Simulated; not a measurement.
# AlCuCl4 (P-42c): V_Cu, q = −1

Wanted: the geometry of V_Cu at charge −1 in AlCuCl4 (P-42c), and the states that it brings. We take a cell of 48 host atoms with 1 Cu taken out.

Calculated with an electronic-structure code; plane-wave PAW DFT, PBEsol; relaxation and single points of a defect supercell at fixed charge in a uniform background.

## 1. The starting structure

The cell holds 47 atoms: 8 Al, 7 Cu and 32 Cl. Its edges and angles: a = 12.498 Å, b = 12.498 Å, c = 12.498 Å, α = 128.7°, β = 128.7°, γ = 75.6°. It derives from AlCuCl4 (space group P-42c). Nearest the centre at fractional (0.250, 0.750, 0.500): Cl25 at 2.29 Å, Cl45 at 2.29 Å, Cl33 at 2.29 Å, Cl29 at 2.29 Å, Al2 at 3.66 Å, Al6 at 3.66 Å, Al4 at 3.66 Å, Al5 at 3.66 Å. The cell carries charge −1.

The host's dielectric constants go in as inputs: (3.12, 3.12, 3.28) for the electrons alone, (4.27, 4.27, 5.45) with the ions, computed on the host (DFPT, PBEsol).

The cell's shortest repeat is 10.8 Å.

## 2. Relaxing the atoms, PBEsol

Each atom starts 0.08 Å or so off its site in a random direction: a symmetric start keeps its symmetry, and would miss off-centre moves and Jahn–Teller distortions. Forces are taken at the zone centre alone. The cell holds 1 electron more than the neutral one, with a uniform background that keeps it neutral on the whole.

File qm1.relax/input.yaml:

```yaml
crystal:
  lattice:
    - [-5.41419251, 5.41419251, 9.87823215]
    - [5.41419251, -5.41419251, 9.87823215]
    - [5.41419251, 5.41419251, -9.87823215]
  atoms:
    - { symbol: Al, position: [0.375, 0.125, 0.25] }
    - { symbol: Al, position: [0.375, 0.625, 0.75] }
    - { symbol: Al, position: [0.875, 0.125, 0.75] }
    - { symbol: Al, position: [0.875, 0.625, 0.25] }
    - { symbol: Al, position: [0.375, 0.125, 0.75] }
    - { symbol: Al, position: [0.375, 0.625, 0.25] }
    - { symbol: Al, position: [0.875, 0.125, 0.25] }
    - { symbol: Al, position: [0.875, 0.625, 0.75] }
    - { symbol: Cu, position: [0.0, 0.0, 0.0] }
    - { symbol: Cu, position: [0.0, 0.5, 0.5] }
    - { symbol: Cu, position: [0.5, 0.0, 0.5] }
    - { symbol: Cu, position: [0.5, 0.5, 0.0] }
    - { symbol: Cu, position: [0.25, 0.25, 0.0] }
    - { symbol: Cu, position: [0.25, 0.75, 0.5] }
    - { symbol: Cu, position: [0.75, 0.25, 0.5] }
    - { symbol: Cu, position: [0.75, 0.75, 0.0] }
    - { symbol: Cl, position: [0.05372254, 0.07143163, 0.25116377] }
    - { symbol: Cl, position: [0.05372254, 0.57143163, 0.75116377] }
    - { symbol: Cl, position: [0.55372254, 0.07143163, 0.75116377] }
    - { symbol: Cl, position: [0.55372254, 0.57143163, 0.25116377] }
    - { symbol: Cl, position: [0.32026786, 0.30255876, 0.74883623] }
    - { symbol: Cl, position: [0.32026786, 0.80255876, 0.24883623] }
    - { symbol: Cl, position: [0.82026786, 0.30255876, 0.24883623] }
    - { symbol: Cl, position: [0.82026786, 0.80255876, 0.74883623] }
    - { symbol: Cl, position: [0.32143163, 0.30372254, 0.25116377] }
    - { symbol: Cl, position: [0.32143163, 0.80372254, 0.75116377] }
    - { symbol: Cl, position: [0.82143163, 0.30372254, 0.75116377] }
    - { symbol: Cl, position: [0.82143163, 0.80372254, 0.25116377] }
    - { symbol: Cl, position: [0.19627746, 0.44744124, 0.0177091] }
    - { symbol: Cl, position: [0.19627746, 0.94744124, 0.5177091] }
    - { symbol: Cl, position: [0.69627746, 0.44744124, 0.5177091] }
    - { symbol: Cl, position: [0.69627746, 0.94744124, 0.0177091] }
    - { symbol: Cl, position: [0.42973214, 0.17856837, 0.9822909] }
    - { symbol: Cl, position: [0.42973214, 0.67856837, 0.4822909] }
    - { symbol: Cl, position: [0.92973214, 0.17856837, 0.4822909] }
    - { symbol: Cl, position: [0.92973214, 0.67856837, 0.9822909] }
    - { symbol: Cl, position: [0.42856837, 0.17973214, 0.4822909] }
    - { symbol: Cl, position: [0.42856837, 0.67973214, 0.9822909] }
    - { symbol: Cl, position: [0.92856837, 0.17973214, 0.9822909] }
    - { symbol: Cl, position: [0.92856837, 0.67973214, 0.4822909] }
    - { symbol: Cl, position: [0.19744124, 0.44627746, 0.5177091] }
    - { symbol: Cl, position: [0.19744124, 0.94627746, 0.0177091] }
    - { symbol: Cl, position: [0.69744124, 0.44627746, 0.0177091] }
    - { symbol: Cl, position: [0.69744124, 0.94627746, 0.5177091] }
    - { symbol: Cl, position: [0.05255876, 0.07026786, 0.74883623] }
    - { symbol: Cl, position: [0.05255876, 0.57026786, 0.24883623] }
    - { symbol: Cl, position: [0.55255876, 0.07026786, 0.24883623] }
    - { symbol: Cl, position: [0.55255876, 0.57026786, 0.74883623] }
  supercell: [1, 1, 1]
  defects: [{ vacancy: 13 }]
total_charge: -1
basis:
  ecutwfc: 420
  xc_grid: 2
hamiltonian:
  xc: pbesol
kpoints:
  mp_grid: { grid: [1, 1, 1] }
scf:
  occupations: { method: fixed }
  max_iter: 100
output:
  forces: true
  charged_corrections: { epsilon: [3.12, 3.12, 3.28], static_epsilon: [4.27, 4.27, 5.45] }
relax:
  f_tol: 0.03
  max_steps: 80
  random_displacement: { amplitude: 0.08, seed: 4621 }
checkpoint:
  write: "../qm1.relax.run"
  compress: false
  write_wavefunctions: true
  write_every: 100000
```

Launch:

```bash
dft run input.yaml --threads 4 --pin off --max-ram 6594MiB --backend cpu --events-out ev --progress --plain --runs-dir out
```

Numbers of over 12 decimals in the logs are rounded to 6 here.

Output:

```text
[... repeated set-up lines and file paths are left out, and long positions are rounded to six places ...]
Engine: dft, aarch64-unknown-linux-gnu
Pseudopotentials: kind: paw
Pseudopotential: Al, paw, valence charge 3, recommended cutoff 420 eV (normal), Al.paw
Pseudopotential: Cu, paw, valence charge 19, recommended cutoff 420 eV (normal), Cu.paw
Pseudopotential: Cl, paw, valence charge 7, recommended cutoff 420 eV (normal), Cl.paw
Functional definition: PBEsol
  exchange = pbesol_x
  correlation = pbesol_c
Crystal: 47 atoms, lattice volume = 1158.261 Å³
Basis set: ecut = 420 eV, 22517 PW (Γ), exchange–correlation on 180×180×180 points (8 copies of the dense FFT grid, shifted against one another)
Bands: 238, of which v1, the nominal top of the filled ones, is band 191 counted from 1 (190 counted from 0)
Symmetry: 1 space group operations
k-points: 1
Non-local potential: Al, projectors of the file, l = 0: 2, l = 1: 2, l = 2: 1
Non-local potential: Cu, projectors of the file, l = 0: 3, l = 1: 2, l = 2: 3, l = 3: 1
Non-local potential: Cl, projectors of the file, l = 0: 2, l = 1: 2, l = 2: 2
PAW form: soft (Blöchl's): semilocal exchange-correlation on the pseudo side does not see the compensation charge
PAW frozen core: Al, regenerated for the run's functional, and the local potential with it (the file was generated under x = pbe(κ = 0.804, μ = 0.219515), c = pbe(β = 0.066725))
PAW frozen core: Cu, regenerated for the run's functional, and the local potential with it (the file was generated under x = pbe(κ = 0.804, μ = 0.219515), c = pbe(β = 0.066725))
PAW frozen core: Cl, regenerated for the run's functional, and the local potential with it (the file was generated under x = pbe(κ = 0.804, μ = 0.219515), c = pbe(β = 0.066725))
PAW one-centre angular grid: Al, 110 points (default); XC on 64 Gauss nodes
PAW one-centre angular grid: Cu, 590 points (default); XC on 64 Gauss nodes
PAW one-centre angular grid: Cl, 110 points (default); XC on 64 Gauss nodes
Initial density: superposition of atomic densities (neutral atoms scaled as one to the charged cell's electrons: chi_scale 0, normalization atom), corrected by the library's trained network
Initial wavefunctions: pseudopotential atomic-orbital guess
Functional: x = pbesol(κ = 0.804, μ = 0.123457), c = pbesol(β = 0.046)
SCF iter   1: F=—  HF=-84315.197745 eV  |F-HF|=—  |Δ(HF+E_count)|=         —  Δρ=2.63e-2  dr2=5.85e0  ethr=1.77e-3  ⟨swp⟩=6.0  Hψ=1075  notcnv=0  defer=40
preconditioner: auto → Resta (q_TF=auto, 2.268 Å⁻¹)  ε∞=4.3  [insulator: Δε(μ)=1.949 eV  Ē_g=10.798 eV  n_scr=226 (ndim 8)  ℏωp=19.7 eV  f_vac=0.095  ε∞_Penn≈4.3]
SCF iter   2: F=—  HF=-84315.332948 eV  |F-HF|=—  |Δ(HF+E_count)|=   1.35e-1  Δρ=2.41e-2  dr2=3.78e0  ethr=1.53e-3  ⟨swp⟩=2.0  Hψ=454  notcnv=0  defer=44
SCF iter   3: F=—  HF=-84314.142798 eV  |F-HF|=—  |Δ(HF+E_count)|=    1.19e0  Δρ=1.86e-3  dr2=5.73e-2  ethr=9.90e-4  ⟨swp⟩=2.0  Hψ=447  notcnv=0  defer=39
SCF iter   4: F=—  HF=-84314.129410 eV  |F-HF|=—  |Δ(HF+E_count)|=   1.34e-2  Δρ=6.52e-4  dr2=8.14e-3  ethr=1.50e-5  ⟨swp⟩=2.0  Hψ=448  notcnv=0  defer=45
SCF iter   5: F=—  HF=-84314.141189 eV  |F-HF|=—  |Δ(HF+E_count)|=   1.18e-2  Δρ=1.42e-3  dr2=1.59e-2  ethr=2.13e-6  ⟨swp⟩=3.0  Hψ=394  notcnv=0  defer=45
SCF iter   6: F=—  HF=-84314.140091 eV  |F-HF|=—  |Δ(HF+E_count)|=   1.10e-3  Δρ=9.83e-4  dr2=7.99e-3  ethr=2.13e-6  ⟨swp⟩=2.0  Hψ=389  notcnv=0  defer=45
SCF iter   7: F=—  HF=-84314.138672 eV  |F-HF|=—  |Δ(HF+E_count)|=   1.42e-3  Δρ=3.28e-4  dr2=1.14e-3  ethr=2.09e-6  ⟨swp⟩=2.0  Hψ=374  notcnv=0  defer=45
SCF iter   8: F=—  HF=-84314.138530 eV  |F-HF|=—  |Δ(HF+E_count)|=   1.42e-4  Δρ=1.20e-4  dr2=1.28e-4  ethr=2.97e-7  ⟨swp⟩=2.0  Hψ=290  notcnv=0  defer=45
SCF iter   9: F=—  HF=-84314.138532 eV  |F-HF|=—  |Δ(HF+E_count)|=   1.87e-6  Δρ=7.31e-5  dr2=4.58e-5  ethr=3.36e-8  ⟨swp⟩=2.0  Hψ=388  notcnv=0  defer=45
SCF iter  10: F=-84314.138521 eV  HF=-84314.138523 eV  |F-HF|=1.94e-6  |Δ(HF+E_count)|=   8.89e-6  Δρ=1.56e-5  dr2=2.75e-6  ethr=5.89e-9  ⟨swp⟩=4.0  Hψ=724  notcnv=0
SCF 1 converged in 10 iterations: F = -84314.138521 eV  dr2 = 2.75e-6
  greatest PAW one-centre occupation: 1.000 electrons in one spin orbital (limit 2), on the Cu atom at site 8 (counted from 0), in its partial waves of l = 0
relax step   1: F+E_penalty+E_count = -84314.13852108 eV  Δ(F+E_penalty+E_count) = +0.000e0 eV  max|allowed force component| = 1.214e0 eV/Å  Δτ_max = 0.0000 Å  (10 SCF iters, dr2 threshold 2.25e-5 eV, accepted)
[... the SCF cycles and remarks between the steps are left out from here to the last step ...]
relax step   2: F+E_penalty+E_count = -84314.77908333 eV  Δ(F+E_penalty+E_count) = -6.406e-1 eV  max|allowed force component| = 6.056e-1 eV/Å  Δτ_max = 0.1942 Å  (7 SCF iters, dr2 threshold 9.21e-5 eV, accepted)
relax step   3: F+E_penalty+E_count = -84314.94724840 eV  Δ(F+E_penalty+E_count) = -1.682e-1 eV  max|allowed force component| = 2.137e-2 eV/Å  Δτ_max = 0.1064 Å  (8 SCF iters, dr2 threshold 2.29e-5 eV, accepted)
iter 1 solved again at ethr=1.03e-9 eV; its pass at ethr=3.10e-3 eV (dr2=3.93e-6 eV) is discarded
SCF iter   1: F=—  HF=-84314.947250 eV  |F-HF|=—  |Δ(HF+E_count)|=         —  Δρ=1.88e-5  dr2=3.93e-6  ethr=1.03e-9  ⟨swp⟩=1.0  Hψ=583  notcnv=0  defer=40
SCF iter   2: F=—  HF=-84314.947249 eV  |F-HF|=—  |Δ(HF+E_count)|=   1.25e-6  Δρ=1.31e-5  dr2=2.08e-6  ethr=1.03e-9  ⟨swp⟩=2.0  Hψ=384  notcnv=0  defer=40
SCF iter   3: F=—  HF=-84314.947249 eV  |F-HF|=—  |Δ(HF+E_count)|=   3.61e-7  Δρ=1.09e-5  dr2=1.42e-6  ethr=5.46e-10  ⟨swp⟩=2.0  Hψ=384  notcnv=0  defer=40
SCF iter   4: F=-84314.947250 eV  HF=-84314.947250 eV  |F-HF|=2.23e-8  |Δ(HF+E_count)|=   6.39e-7  Δρ=2.37e-6  dr2=7.70e-8  ethr=2.62e-11  ⟨swp⟩=3.0  Hψ=850  notcnv=0
SCF 4 converged in 4 iterations: F = -84314.947250 eV  dr2 = 7.70e-8
relax step   4: F+E_penalty+E_count = -84314.94725010 eV  Δ(F+E_penalty+E_count) = -1.691e-6 eV  max|allowed force component| = 2.138e-2 eV/Å  Δτ_max = 0.0000 Å  (4 SCF iters, accepted)
NSCF: frozen V_eff on 1 k-points
the band table was solved once a step of the walk had ended and its energy, with any forces and stress, was formed, with the checks that follow a solve (1134 applications of the Hamiltonian). They found nothing against the state; [...]
SCF converged after 4 iterations
Free energy (F): -84314.947250 eV
Harris-Foulkes:  -84314.947250 eV  (|F-HF|=2.23e-8)
Internal energy: -84314.947250 eV  (E = F + TS)
E sigma→0 (E₀):  -84314.947250 eV
Fermi energy:    3.295826 eV
--- Per-component energies (eV) ---
  E_band       = -4915.193767
  E_kinetic    = 7459.688910
  E_local      = -58947.491752  (includes V_loc(G=0)·N_el)
  E_nonlocal   = 3868.292377
  E_hartree    = 25442.130955
  E_xc         = -4314.507134
  E_vxc        = -4904.902746  (∫ρ·V_xc dr)
  E_paw        = -35661.967821  (= ΣΔE_a)
  E_vpaw       = -3275.073379  (= ΣTr[D̂ρ^β])
  E_aug_tail   = 0.004656  (compensation charges beyond the density's cutoff)
  E_ewald      = -22165.203795
  E_core_change = 4.106355  (= ΣΔE_core)
  E_smearing   = -0.000000  (= −TS)
  E_closure    = 0.000000  (closes the sum)
  E_deformation_potential = -9.418586  (in the stress; not in F)
  Σ components = -84314.947250   (vs F -84314.947250, Δ=0.00e0)
--- Forces (eV/Å), atoms counted from 1 ---
  atom   1  Al     0.00726060    -0.00030840    -0.00042358
  atom   2  Al     0.00190528    -0.00120571    -0.01019039
  [... 1 atom left out ...]
  atom   4  Al    -0.00128173    -0.01421300    -0.00780362
  atom   5  Al     0.00746451    -0.00180797     0.00584312
  atom   6  Al    -0.01299932     0.00001355     0.00256632
  [... 14 atoms left out ...]
  atom  21  Cl    -0.00733178     0.00234984     0.00085540
  [... 3 atoms left out ...]
  atom  25  Cl    -0.00528818     0.00280156    -0.00145924
  [... 3 atoms left out ...]
  atom  29  Cl    -0.00449511    -0.00043135    -0.00012990
  [... 3 atoms left out ...]
  atom  33  Cl    -0.00248421     0.00169897     0.01017925
  [... 6 atoms left out ...]
  atom  40  Cl    -0.00273722     0.00825891    -0.00623153
  [... 4 atoms left out ...]
  atom  45  Cl     0.00108667    -0.00386565    -0.00614236
  [... 2 atoms left out ...]
  max |Σ_I F_I| component: 1.65e-4 eV/Å
--- Charged-cell corrections in eV (Makov–Payne, q = -1.000 e, ε = [4.270, 4.270, 5.450]) ---
  F (periodic)     = -84314.947250  (uncorrected; the corrections below are reported, never added to it)
  E_corr1          = +0.427280  (monopole, q²α_M/2ε̄L, of the cell on which ε is isotropic)
  F Makov-Payne    = -84314.519970  (F + E_corr1; no measured alignment; for a localised charge, not one spread in a band: unchecked)
  no potential alignment in this run, which stands beside a crystal: run the host's input off dft write-host-input, and read the two finished runs by dft place-levels (neither reads a slab, a wire or a sheet, whose cell leaves a vacuum)
--- Band table (eV) ---
  k-point 0: bands = ["-107.0339", "-107.0304", "-106.8916", "-106.8904", [... 230 left out ...] "10.0691", "10.1369", "10.1732", "10.2610"]
--- Relaxed structure (4 steps of the walk, 4 accepted, 0 SCFs on fresh bases) ---
  F+E_penalty+E_count = -84314.94725010 eV   max|allowed force component| = 2.138e-2 eV/Å
  atoms:
    - { symbol: Al, position: [0.375062, 0.122531, 0.249257] }
    - { symbol: Al, position: [0.376118, 0.634518, 0.758443] }
    [... 1 atom left out ...]
    - { symbol: Al, position: [0.879832, 0.618737, 0.245701] }
    - { symbol: Al, position: [0.367449, 0.122782, 0.743239] }
    - { symbol: Al, position: [0.382083, 0.625206, 0.261041] }
    [... 14 atoms left out ...]
    - { symbol: Cl, position: [0.323930, 0.799365, 0.250377] }
    [... 3 atoms left out ...]
    - { symbol: Cl, position: [0.326219, 0.810335, 0.764231] }
    [... 3 atoms left out ...]
    - { symbol: Cl, position: [0.191133, 0.953317, 0.517801] }
    [... 3 atoms left out ...]
    - { symbol: Cl, position: [0.436363, 0.674098, 0.485611] }
    [... 6 atoms left out ...]
    - { symbol: Cl, position: [0.202062, 0.449528, 0.525620] }
    [... 4 atoms left out ...]
    - { symbol: Cl, position: [0.049738, 0.563537, 0.239649] }
    [... 2 atoms left out ...]
```

Run time: 27 s. Hardware: 4 threads of Arm Neoverse V2, shared host; peak memory 1.4 GiB.

The steps of the relaxation:

```csv
step,energy less that of the first step (eV),largest force component (eV/Å)
1,0.0000,1.2139
2,-0.6406,0.6056
3,-0.8087,0.0214
4,-0.8087,0.0214
```

The atoms that moved most (Å, from the sites as typed, ahead of the random displacement, the mean shift of all atoms taken out):

```csv
atom,dx,dy,dz,length
Al4,-0.087,0.022,0.036,0.097
Cl29,0.056,-0.074,0.014,0.094
Al2,0.087,-0.014,0.030,0.093
Cl25,0.077,0.046,-0.008,0.090
Al6,0.019,0.082,-0.029,0.089
Cl45,-0.075,-0.043,0.004,0.086
Al5,-0.012,-0.080,-0.022,0.084
Cl33,-0.046,0.063,-0.003,0.078
```

The largest force component ends at 0.0214 eV/Å, within the tolerance of 0.03 eV/Å. The energy fell by 0.81 eV, counted from the randomly displaced start.

The atoms nearest to the centre after the run:

```csv
atom,distance (Å)
Cl45,2.354
Cl33,2.359
Cl29,2.369
Cl25,2.387
Al4,3.619
Al6,3.624
Al5,3.639
Al2,3.651
```

(Continued in part 2 of 2.)

[Logs are printed without paths, hosts, clocks, repeated set-up lines and the standing remarks that a program may print on its own settings, such as how far it seeks lower states.]

[Hosts, paths, dates, database ids (printed as entryN), source tags and the programs' standing remarks are cut or masked in the printed files.]

[A defect's name tells the site on which it was built; relaxed atoms can leave that site.]

[For some hosts the program warned that the k-mesh of the response run may be too coarse for force constants and the static dielectric constant; such warnings are not shown here.]
